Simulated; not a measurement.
## Optical spectrum of LuTlTeSe (model structure), level by level

Aim: to see which settings the spectrum of LuTlTeSe (model structure) depends on, and what each costs. The structure is a model built here, which may or may not match a known phase. It was built so: 1 of the 2 Te atoms of the cell replaced by Se in the R-3m structure of LuTlTe2.

Main program and level: unnamed code; DFT, PBE, plane-wave PAW, default files, scalar-relativistic, independent-particle optical response without local fields.

Most raw output is cut from this account.

### 1. The starting structure

It takes space group R3m (No. 160, trigonal). Conventional cell: a = 4.258 Å, b = 4.258 Å, c = 23.748 Å, α = 90.00°, β = 90.00°, γ = 120.00°. Nearest to Tl lie 3 Te at 3.37 Å and 3 Se at 3.37 Å. Nearest to Lu lie 3 Se at 2.96 Å and 3 Te at 2.96 Å. Nearest to Te lie 3 Lu at 2.96 Å and 3 Tl at 3.37 Å. Se has 3 Lu at 2.96 Å and 3 Tl at 3.37 Å nearest. 1 of the 2 Te atoms of the cell replaced by Se in the R-3m structure of LuTlTe2. Farther neighbours and most contacts between anions are not listed.

### 2. Relaxation

The structure was built or cut out here, so it is relaxed before any spectrum is computed.

This step: DFT, PBE, plane-wave PAW, default files, scalar-relativistic, relaxation.

input.yaml

```yaml
crystal:
  lattice:
    - [2.12920797, 1.2292988, 7.91600688]
    - [-2.12920797, 1.2292988, 7.91600688]
    - [0.0, -2.45859759, 7.91600688]
  atoms:
    - { symbol: Tl, position: [0.0, 0.0, 0.0] }
    - { symbol: Lu, position: [0.5, 0.5, 0.5] }
    - { symbol: Te, position: [0.76399679, 0.76399679, 0.76399679] }
    - { symbol: Se, position: [0.23600321, 0.23600321, 0.23600321] }
kpoints:
  mp_grid: { grid: [6, 6, 6] }
scf:
  occupations: { method: fermi_dirac, width: 0.05 }
hamiltonian:
  xc: pbe
  pseudopotentials: { kind: paw }
output:
  forces: true
  stress: true
relax:
  f_tol: 0.02
  max_steps: 50
  cell: {}
```

Run with:

```sh
$ dft run input.yaml --threads 4 --pin off --max-ram 8192MiB --backend cpu --events-out ev --progress --plain --runs-dir out
```

Elapsed: 43 s, on 4 threads of Arm Neoverse V1, shared host; peak memory 0.55 GiB; 2.7 min of CPU time.

The steps of the relaxation:

| step | energy less that of the first step (eV) | largest force component (eV/Å) | pressure (GPa) | volume (Å³) |
| --- | --- | --- | --- | --- |
| 1 | 0.0000 | 1.5060 | 0.42 | 124.32 |
| 2 | -0.1133 | 0.6324 | -0.16 | 125.17 |
| 3 | -0.1405 | 0.0432 | -0.01 | 125.16 |
| 4 | -0.1422 | 0.0486 | 0.03 | 125.09 |
| 5 | -0.1426 | 0.0284 | -0.06 | 125.68 |
| 6 | -0.1428 | 0.0188 | -0.01 | 125.45 |
| 7* | -0.1430 | 0.0187 | -0.01 | 125.45 |

Relaxation steps marked * repeat the geometry before them on a plane-wave basis chosen anew for their cell, so energy and pressure can jump there.

Forces are held to the 6 operations that the run works with; a distortion that breaks them can't arise in this run.

| conventional cell, symmetrised | before | after | change |
| --- | --- | --- | --- |
| a (Å) | 4.258 | 4.251 | -0.2 % |
| b (Å) | 4.258 | 4.251 | -0.2 % |
| c (Å) | 23.748 | 24.042 | +1.2 % |
| volume (Å³/atom) | 31.08 | 31.36 | +0.9 % |

The atoms that moved most (Å, as changes of fractional coordinates times the final cell):

| atom | dx | dy | dz | length |
| --- | --- | --- | --- | --- |
| Lu2 | 0.000 | 0.000 | 0.136 | 0.136 |
| Se4 | 0.000 | 0.000 | -0.080 | 0.080 |
| Tl1 | 0.000 | 0.000 | -0.049 | 0.049 |
| Te3 | 0.000 | 0.000 | -0.007 | 0.007 |

Final coordinates:

```cif
data_structure
_symmetry_space_group_name_H-M 'P 1'
_symmetry_Int_Tables_number 1
_cell_length_a 8.3815
_cell_length_b 8.3815
_cell_length_c 8.3815
_cell_angle_alpha 29.384
_cell_angle_beta 29.384
_cell_angle_gamma 29.384
_cell_volume 125.45
loop_
_atom_site_label
_atom_site_type_symbol
_atom_site_fract_x
_atom_site_fract_y
_atom_site_fract_z
_atom_site_occupancy
Tl1 Tl 0.99794 0.99794 0.99794 1
Lu2 Lu 0.50566 0.50566 0.50566 1
Te3 Te 0.76373 0.76373 0.76373 1
Se4 Se 0.23267 0.23267 0.23267 1
```

The relaxation ends with a largest force component of 0.019 eV/Å and a pressure of -0.01 GPa.

### 3. Spectrum

The spectrum is a sum over vertical transitions between filled and empty bands at the fixed density, so many empty bands are needed.

This step: DFT, PBE, plane-wave PAW, default files, scalar-relativistic, independent-particle optical response without local fields.

input.yaml

```yaml
crystal:
  lattice:
    - [2.1257326152, 1.2272922993, 8.013997283]
    - [-2.1257326152, 1.2272922993, 8.013997283]
    - [0.0, -2.4545845936, 8.0139972838]
  atoms:
    - { symbol: Tl, position: [-0.0020573958, -0.0020573958, -0.0020573958] }
    - { symbol: Lu, position: [0.5056580835, 0.5056580835, 0.5056580835] }
    - { symbol: Te, position: [0.7637252062, 0.7637252062, 0.7637252062] }
    - { symbol: Se, position: [0.2326741061, 0.2326741061, 0.2326741061] }
kpoints:
  mp_grid: { grid: [6, 6, 6] }
scf:
  occupations: { method: fixed }
hamiltonian:
  xc: pbe
  pseudopotentials: { kind: paw }
output:
  optics:
    e_range: [0, 22]
    de: 0.05
    sigma: 0.1
    nscf_kmesh: { grid: [10, 10, 10] }
    bands: { spectra_wanted_up_to: 22 }
```

Run time: 6.7 min. Hardware: 4 threads; peak memory 3.8 GiB; 26 min of CPU time.

Numbers from this step:

* electronic dielectric constant ε∞, mean over x, y and z (by symmetry where fewer were run): 9.946
* absorption onset, first axis (α over 10⁴ cm⁻¹, or the direct gap if that lies higher): 2.252 eV
* main peak of Im epsilon, first axis: 2.751 eV
* centre of weight of the strongest loss peak in the window: 16.03 eV
* photocurrent from vertical transitions in a film 500 nm thick on a perfect mirror (two passes), AM1.5G, no front reflection, all carriers collected: 10.81 mA/cm²
* least direct gap on the mesh: 1.684 eV
* bands summed: 106
* spectra valid up to: 32.23 eV
* program's estimate of the k-sum error in Im epsilon: 0.05 %
* electrons in the f-sum: 43.45

The Im ε has structure finer than the step of the table below, so its rows give means over 1 eV, whole bins alone (the curve runs from 0 to 22 eV). Peaks (eV: height): E ∥ x or y 2.8: 21.1, 3.9: 16.7, 7.5: 5.59; E ∥ z 3.6: 31.1.

Im ε against photon energy; means over each step:

| photon energy (eV) | E ∥ x or y | E ∥ z |
| --- | --- | --- |
| 1 | 0 | 0 |
| 2 | 0.526 | 0.494 |
| 3 | 13.6 | 14.6 |
| 4 | 15.7 | 21.4 |
| 5 | 9.42 | 9.84 |
| 6 | 3.81 | 3.17 |
| 7 | 4.36 | 1.76 |
| 8 | 3.52 | 1.95 |
| 9 | 2.57 | 2.34 |
| 10 | 1.68 | 2.32 |
| 11 | 1.32 | 1.42 |
| 12 | 0.907 | 0.874 |
| 13 | 0.939 | 0.827 |
| 14 | 0.901 | 1.04 |
| 15 | 0.691 | 0.771 |
| 16 | 0.381 | 0.350 |
| 17 | 0.364 | 0.327 |
| 18 | 0.301 | 0.302 |
| 19 | 0.241 | 0.244 |
| 20 | 0.227 | 0.214 |
| 21 | 0.210 | 0.197 |

### 4. Sum at the mesh points, 9×9×9

How good is the plain sum over mesh points?

Changes to input.yaml since step 3:

```diff
@@ -22,3 +22,4 @@
     sigma: 0.1
-    nscf_kmesh: { grid: [10, 10, 10] }
+    nscf_kmesh: { grid: [9, 9, 9] }
+    kdotp_interpolation: "off"
     bands: { spectra_wanted_up_to: 22 }
```

Run time: 84 s. Hardware: 4 threads; peak memory 1.5 GiB; 5.4 min of CPU time.

This step gave:

| Item | Value |
| --- | --- |
| electronic dielectric constant ε∞, mean over x, y and z (by symmetry where fewer were run) | 9.999 |
| centre of weight of the strongest loss peak in the window | 16.00 eV |
| least direct gap on the mesh | 1.773 eV |
| spectra valid up to | 32.30 eV |
| electrons in the f-sum | 43.43 |

The sum runs over mesh points 0.19 Å⁻¹ apart with no interpolation, so peaks are partly noise of the mesh and static values carry its error.

The Im ε, E ∥ x or y has structure finer than the step of the table below, so its rows give means over 1 eV, whole bins alone (the curve runs from 0 to 22 eV). Peaks (eV: height): base run 2.8: 21.1, 3.9: 16.7, 7.5: 5.59; sum at the mesh points, 9×9×9 2.6: 24.2, 3.6: 19.1, 7.3: 6.25.

The runs together, line E ∥ x or y. Table of Im ε, E ∥ x or y by photon energy; means over each step:

| photon energy (eV) | base run | sum at the mesh points, 9×9×9 |
| --- | --- | --- |
| 1 | 0 | 0 |
| 2 | 0.526 | 0.800 |
| 3 | 13.6 | 13.1 |
| 4 | 15.7 | 16.2 |
| 5 | 9.42 | 9.43 |
| 6 | 3.81 | 3.72 |
| 7 | 4.36 | 4.47 |
| 8 | 3.52 | 3.52 |
| 9 | 2.57 | 2.56 |
| 10 | 1.68 | 1.68 |
| 11 | 1.32 | 1.31 |
| 12 | 0.907 | 0.911 |
| 13 | 0.939 | 0.941 |
| 14 | 0.901 | 0.893 |
| 15 | 0.691 | 0.695 |
| 16 | 0.381 | 0.385 |
| 17 | 0.364 | 0.358 |
| 18 | 0.301 | 0.300 |
| 19 | 0.241 | 0.244 |
| 20 | 0.227 | 0.220 |
| 21 | 0.210 | 0.214 |

ε∞ goes from 9.95 to 10.00, the least direct gap goes from 1.68 to 1.77 eV and the centre of weight of the strongest loss peak stays at 16.0 eV, in 21 % of the base run's time.

### 5. Norm-conserving files

Norm-conserving potentials need a higher cutoff and treat the core region otherwise than PAW, so they check the potentials.

This step: DFT, PBE, plane waves, norm-conserving files, scalar-relativistic, independent-particle optical response without local fields.

Changes to input.yaml since step 4:

```diff
@@ -16,3 +16,3 @@
   xc: pbe
-  pseudopotentials: { kind: paw }
+  pseudopotentials: { kind: nc }
 output:
@@ -22,4 +22,3 @@
     sigma: 0.1
-    nscf_kmesh: { grid: [9, 9, 9] }
-    kdotp_interpolation: "off"
+    nscf_kmesh: { grid: [10, 10, 10] }
     bands: { spectra_wanted_up_to: 22 }
```

Elapsed: 32 min, on 4 threads; peak memory 5.9 GiB.

Read-outs, printed or worked out from the files:

- electronic dielectric constant ε∞, mean over x, y and z (by symmetry where fewer were run): 10.02
- absorption onset, first axis (α over 10⁴ cm⁻¹, or the direct gap if that lies higher): 2.250 eV
- main peak of Im epsilon, first axis: 2.747 eV
- centre of weight of the strongest loss peak in the window: 15.98 eV
- photocurrent from vertical transitions in a film 500 nm thick on a perfect mirror (two passes), AM1.5G, no front reflection, all carriers collected: 10.85 mA/cm²
- least direct gap on the mesh: 1.682 eV
- bands summed: 109
- spectra valid up to: 33.51 eV
- program's estimate of the k-sum error in Im epsilon: 0.08 %
- electrons in the f-sum: 45.87

The Im ε, E ∥ x or y has structure finer than the step of the table below, so its rows give means over 1 eV, whole bins alone (the curve runs from 0 to 22 eV). Peaks (eV: height): base run 2.8: 21.1, 3.9: 16.7, 7.5: 5.59; norm-conserving files 2.8: 21.2, 3.9: 16.7, 7.5: 5.66.

The runs together, line E ∥ x or y. Im ε, E ∥ x or y against photon energy; means over each step:

| photon energy (eV) | base run | norm-conserving files |
| --- | --- | --- |
| 1 | 0 | 0 |
| 2 | 0.526 | 0.542 |
| 3 | 13.6 | 13.6 |
| 4 | 15.7 | 15.7 |
| 5 | 9.42 | 9.45 |
| 6 | 3.81 | 3.83 |
| 7 | 4.36 | 4.42 |
| 8 | 3.52 | 3.61 |
| 9 | 2.57 | 2.70 |
| 10 | 1.68 | 1.71 |
| 11 | 1.32 | 1.39 |
| 12 | 0.907 | 0.917 |
| 13 | 0.939 | 0.953 |
| 14 | 0.901 | 0.922 |
| 15 | 0.691 | 0.713 |
| 16 | 0.381 | 0.398 |
| 17 | 0.364 | 0.380 |
| 18 | 0.301 | 0.321 |
| 19 | 0.241 | 0.258 |
| 20 | 0.227 | 0.242 |
| 21 | 0.210 | 0.224 |

ε∞ goes from 9.95 to 10.0, the least direct gap stays at 1.68 eV, the onset stays at 2.25 eV and the main peak stays at 2.75 eV, at 4.7 times the base run's time.

### 6. Cost and result

Times are for 4 threads of Arm Neoverse V1, shared host. Results by setting:

| no. | run | least direct gap on the mesh (eV) | electronic dielectric constant ε∞, mean over x, y and z (by symmetry where fewer were run) | centre of weight of the strongest loss peak in the window (eV) | time | memory (GiB) |
| --- | --- | --- | --- | --- | --- | --- |
| 1 | spectrum | 1.684 | 9.946 | 16.03 | 6.7 min | 3.8 |
| 2 | sum at the mesh points, 9×9×9 (k not converged) | 1.773 | 9.999 | 16.00 | 84 s | 1.5 |
| 3 | norm-conserving files | 1.682 | 10.02 | 15.98 | 32 min | 5.9 |

### 7. Outcome

```
electronic dielectric constant ε∞, mean over x, y and z (by symmetry where fewer were run) (independent particles)                                  : 9.95
absorption onset, first axis (α over 10⁴ cm⁻¹, or the direct gap if that lies higher)                                                               : 2.25 eV
main peak of Im epsilon, first axis                                                                                                                 : 2.75 eV
centre of weight of the strongest loss peak in the window, first axis                                                                               : 16.0 eV
photocurrent from vertical transitions in a film 500 nm thick on a perfect mirror (two passes), AM1.5G, no front reflection, all carriers collected : 10.8 mA/cm²
```

What this shows: ε∞ changes by under 1 % in “norm-conserving files” and “sum at the mesh points, 9×9×9”. The absorption coefficient passes 10⁴ cm⁻¹ only at 2.25 eV, 0.57 eV above the least direct gap: the lowest transitions are weak or forbidden for this polarisation, or few states take part. Across the runs of step 6 the least direct gap on the mesh runs from 1.68 eV (norm-conserving files) to 1.77 eV (sum at the mesh points, 9×9×9 (k not converged)), while the wall time spans a factor of 23. Excitons and phonon-assisted transitions are missing, and so are local fields; PBE gaps are as a rule too small, which pulls the onset down and ε∞ up, while the missing spin-orbit coupling works the other way with such heavy atoms. In the base run ε includes the program's bounded estimate of what the bands above those summed add. Spin-orbit coupling is left out although heavy atoms are present.

[Logs are printed without paths, hosts, clocks, repeated set-up lines and the standing remarks that a program may print on its own settings, such as how far it seeks lower states.]

[Hosts, paths, dates, database ids (printed as entryN), source tags and the programs' standing remarks are cut or masked in the printed files.]
